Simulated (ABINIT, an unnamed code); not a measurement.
# MgH2O2 (C2): G0W0 on several meshes in ABINIT, part 2 of 2

Wanted: mesh dependence and cost of G0W0 for MgH2O2 (C2).

ABINIT 10.8.3; LDA and many-body steps on it, plane waves. Known limits of the many-body steps: not at the basis limit; coarse k mesh.

So far. Step 4 (4×4×2): The gap on the mesh goes from 3.97 eV to 6.88 eV, a correction of +2.91 eV. Step 5 (Empty states on the mesh, 6×6×4 mesh, 69 bands): On this mesh the gap is 3.968 eV.

## 6. Screening, 6×6×4 mesh, 63 bands, screening to 141.5 eV

This step: RPA screening on LDA, plane waves, norm-conserving pseudopotentials.

run.abi reads:

```
acell 3*1.0 Angstrom
rprim 
  2.757685000000 -1.585117000000 0.000000000000
  2.757685000000 1.585117000000 0.000000000000
  -0.421957000000 0.000000000000 4.872083000000
ntypat 3
znucl 12 1 8
natom 5
typat 1 2 2 3 3
xred 
  0.969525000000 0.030475000000 -0.000000000000
  0.192992000000 0.412424000000 0.592471000000
  0.587576000000 0.807008000000 0.407529000000
  0.283862000000 0.341340000000 0.784642000000
  0.658660000000 0.716138000000 0.215358000000
pp_dirpath "pseudos"
pseudos "Mg.upf, H.upf, O.upf"
ecut 38
ngkpt 6 6 4
nshiftk 1
shiftk 0 0 0
kptopt 1
chksymbreak 0
istwfk *1
occopt 1
irdwfk 1
optdriver 3
nband 63
ecuteps 5.2
inclvkb 2
awtr 1
symchi 1
indata_prefix "in"
outdata_prefix "out"
tmpdata_prefix "tmp"
```

Launch:

```
$ OMP_NUM_THREADS=1 mpirun -n 4 abinit run.abi > log
```

Numbers of over 12 decimals in the logs are rounded to 6 here.

What it wrote:

```text
.Version 10.8.3 of ABINIT. v10.8.2 released Aug 2026.

 Symmetries : space group C2 (#  5); Bravais mC (1-face-center monocl.)
[... echo of the input left out ...]
== DATASET  1 ==================================================================
-   mpi_nproc: 4, omp_nthreads: 1 (-1 if OMP is not activated)

--- !DatasetInfo
iteration_state: {dtset: 1, }
dimensions: {natom: 5, nkpt: 47, mband: 63, nsppol: 1, nspinor: 1, nspden: 1, mpw: 3246, }
cutoff_energies: {ecut:  38.0, pawecutdg:  -1.0, }
electrons: {nelect:   2.40000000E+01, charge:   0.00000000E+00, occopt:   1.00000000E+00, tsmear:   1.00000000E-02, }

 SCREENING: Calculation of the susceptibility and dielectric matrices

 Based on a program developped by R.W. Godby, V. Olevano, G. Onida, and L. Reining.
 Incorporated in ABINIT by V. Olevano, G.-M. Rignanese, and M. Torrent.
.Using double precision arithmetic ; gwpc =  8

[... cell and pseudopotentials left out ...]
--------------------------------------------------------------------------------

 ==== K-mesh for the wavefunctions ====
 Number of points in the irreducible wedge :    47
[... list of points left out ...]
 Together with  2 symmetry operations and time-reversal symmetry
 yields   144 points in the full Brillouin Zone.

 ==== Q-mesh for the screening function ====
 Number of points in the irreducible wedge :    47
[... list of points left out ...]
 Together with  2 symmetry operations and time-reversal symmetry
 yields   144 points in the full Brillouin Zone.

 setmesh: FFT mesh size selected  =    24x   24x   36
          total number of points  =        20736

 vcoul_init : cutoff-mode = AUXILIARY_FUNCTION
 q-points for optical limit:   1
     1)      0.000010    0.000020    0.000030

- screening: taking advantage of time-reversal symmetry
- Maximum band index for partially occupied states nbvw = 12
- Remaining bands to be divided among processors   nbcw = 51
- Number of bands treated by each node ~12

 Number of electrons calculated from density =   24.0000; Expected =   24.0000
 average of density, n =  0.083496
 r_s =    1.4193
 omega_plasma =   27.8732 [eV]

 calculating chi0 at frequencies [eV] :
  1    0.000000E+00    0.000000E+00
  2    0.000000E+00    2.787325E+01

--------------------------------------------------------------------------------
  q-point number  1        q = ( 0.000000, 0.000000, 0.000000) [r.l.u.]
--------------------------------------------------------------------------------
[... chi0 elements left out ...]
 For q-point:  0.000010 0.000020 0.000030
  dielectric constant =   2.5692
  dielectric constant without local fields =   2.7877

  Average fulfillment of the sum rule on Im[epsilon] for q-point    1 :     48.21  [%]
[... wings left out ...]
  q-point number  2        q = ( 0.166667, 0.000000, 0.000000) [r.l.u.]
--------------------------------------------------------------------------------
[... chi0 elements left out ...]
  Average fulfillment of the sum rule on Im[epsilon] for q-point    2 :     61.27  [%]

 [... 45 further q-points ...]
```

This step gave:

| Quantity | Value |
| --- | --- |
| ε∞ with local fields, on this mesh, along the program's q direction | 2.569 |
| the same without local fields | 2.788 |
| plasma frequency | 27.87 eV |
| plane waves in the screening matrix | 157 |

## 7. 6×6×4

This step: G0W0 on LDA, plane waves, norm-conserving pseudopotentials.

run.abi: that of step 6 with these lines changed.

```diff
@@ -26,8 +26,15 @@
 irdwfk 1
-optdriver 3
+optdriver 4
 nband 63
+gwcalctyp 0
+ecutsigx 38
+symsigma 1
+nkptgw 1
+kptgw 
+  0.0000000000 0.0000000000 0.0000000000
+bdgw 
+  11 14
 ecuteps 5.2
-inclvkb 2
-awtr 1
-symchi 1
+irdscr 1
+ppmodel 1
 indata_prefix "in"
```

What it wrote:

```text
.Version 10.8.3 of ABINIT. v10.8.2 released Aug 2026.

 Symmetries : space group C2 (#  5); Bravais mC (1-face-center monocl.)
[... echo of the input left out ...]
== DATASET  1 ==================================================================
-   mpi_nproc: 4, omp_nthreads: 1 (-1 if OMP is not activated)

--- !DatasetInfo
iteration_state: {dtset: 1, }
dimensions: {natom: 5, nkpt: 47, mband: 63, nsppol: 1, nspinor: 1, nspden: 1, mpw: 3246, }
cutoff_energies: {ecut:  38.0, pawecutdg:  -1.0, }
electrons: {nelect:   2.40000000E+01, charge:   0.00000000E+00, occopt:   1.00000000E+00, tsmear:   1.00000000E-02, }

 SIGMA: Calculation of the GW corrections

 Based on a program developped by R.W. Godby, V. Olevano, G. Onida, and L. Reining.
 Incorporated in ABINIT by V. Olevano, G.-M. Rignanese, and M. Torrent.
.Using double precision arithmetic ; gwpc =  8

[... cell and pseudopotentials left out ...]
--------------------------------------------------------------------------------

 ==== K-mesh for the wavefunctions ====
 Number of points in the irreducible wedge :    47
[... list of points left out ...]
 Together with  2 symmetry operations and time-reversal symmetry
 yields   144 points in the full Brillouin Zone.

 ==== Q-mesh for screening function ====
 Number of points in the irreducible wedge :    47
[... list of points left out ...]
 Together with  2 symmetry operations and time-reversal symmetry
 yields   144 points in the full Brillouin Zone.

 vcoul_init : cutoff-mode = AUXILIARY_FUNCTION
 q-points for optical limit:   1
     1)      0.000010    0.000020    0.000030
 setmesh: FFT mesh size selected  =    36x   36x   54
          total number of points  =        69984

 Number of electrons calculated from density =   24.0000; Expected =   24.0000
[...]
number of k-points in IBZ                          47
 number of q-points in IBZ                          47
 number of symmetry operations                       2
 number of k-points in BZ                          144
 number of q-points in BZ                          144
 number of frequencies for dSigma/dE                 9
 frequency step for dSigma/dE [eV]                0.25
 number of omega for Sigma on real axis              0
 max omega for Sigma on real axis  [eV]           0.00
 zcut for avoiding poles [eV]                     0.10

 EPSILON^-1 parameters (SCR file):
 dimension of the eps^-1 matrix on file            157
 dimension of the eps^-1 matrix used               157
 number of plane-waves for wavefunctions          3215
 number of bands                                    63
 number of q-points in IBZ                          47
 number of frequencies                               2
 number of real frequencies                          1
 number of imag frequencies                          1

 matrix elements of self-energy operator (all in [eV])

 Perturbative Calculation

--- !SelfEnergy_ee
iteration_state: {dtset: 1, }
kpoint     : [   0.000,    0.000,    0.000, ]
spin       : 1
KS_gap     :    3.968
QP_gap     :    6.882
Delta_QP_KS:    2.915
data: !SigmaeeData |
     Band     E0 <VxcDFT>   SigX SigC(E0)      Z dSigC/dE  Sig(E)    E-E0       E
       11   0.244 -19.617 -25.680   4.337   0.805  -0.243 -21.006  -1.389  -1.145
       12   0.279 -19.663 -25.643   4.295   0.804  -0.243 -21.018  -1.355  -1.076
       13   4.247 -11.596  -6.859  -2.930   0.863  -0.159 -10.037   1.559   5.806
       14   8.714  -9.713  -4.416  -3.326   0.871  -0.148  -7.996   1.717  10.431

== END DATASET(S) ==============================================================
================================================================================

 -outvars: echo values of variables after computation  --------
           etotal      0.0000000000E+00
            nband          63
             nkpt          47
          spgroup           5
 [... the other variables as echoed above ...]

 Calculation completed.
```

Numbers from this step:

```yaml
g0w0_gap_on_the_points_computed: 6.882 eV
starting_gap_on_the_mesh: 3.968 eV
k_of_the_valence_top: 0, 0, 0
k_of_the_conduction_bottom: 0, 0, 0
z_at_the_valence_top: 0.804
z_at_the_conduction_bottom: 0.863
least_direct_g0w0_gap_on_the_computed_points: 6.882 eV
```

Against G0W0 in ABINIT (4×4×2 mesh, 63 bands, screening to 141.5 eV, Godby-Needs plasmon pole), the gap moves by +0.001 eV.

## 8. The runs together

```csv
run,mesh,bands,screening cutoff (eV),DFT gap (eV),gap on the mesh (eV),direct (eV),ε∞ used
4×4×2,4×4×2,63,141.5,3.968,6.881,6.881,2.60
6×6×4,6×6×4,63,141.5,3.968,6.882,6.882,2.57
```

## 9. Summary of results

* 4×4×2: 6.881 eV
* 6×6×4: 6.882 eV
* known limits: not at the basis limit; coarse k mesh

In words: 6×6×4: no change against 4×4×2. Bands and cutoff are finite, so the gap is not at the basis limit. The miss can reach some tenths of an eV and take either sign; the mesh is an error of its own. In the G0W0 runs levels were corrected at 1 k point alone, so a gap called «on the mesh» is the least over those, and an edge elsewhere would be missed. The 4×4×2 mesh is coarse for this cell, which bears on the long-range parts of exchange and screening.

[Paths, hosts, dates, memory and timing lines, banners, echoed tables and standing remarks are left out of the program output.]

[Logs are printed without paths, hosts, clocks, repeated set-up lines and the standing remarks that a program may print on its own settings, such as how far it seeks lower states.]

[Runs of the session that timed out or met a known fault of the program may be left out.]

[Hosts, paths, dates, database ids (printed as entryN), source tags and the programs' standing remarks are cut or masked in the printed files.]

[G0W0 gaps are taken among the corrected bands and points alone; a level outside them can change the order at an edge.]

[Where the unnamed code stands beside ABINIT at settings called matched, ABINIT's density can come from a denser mesh and the files from another edition; pairs whose starting gaps differed by over 0.03 eV were left out, so agreement reads better than it is.]
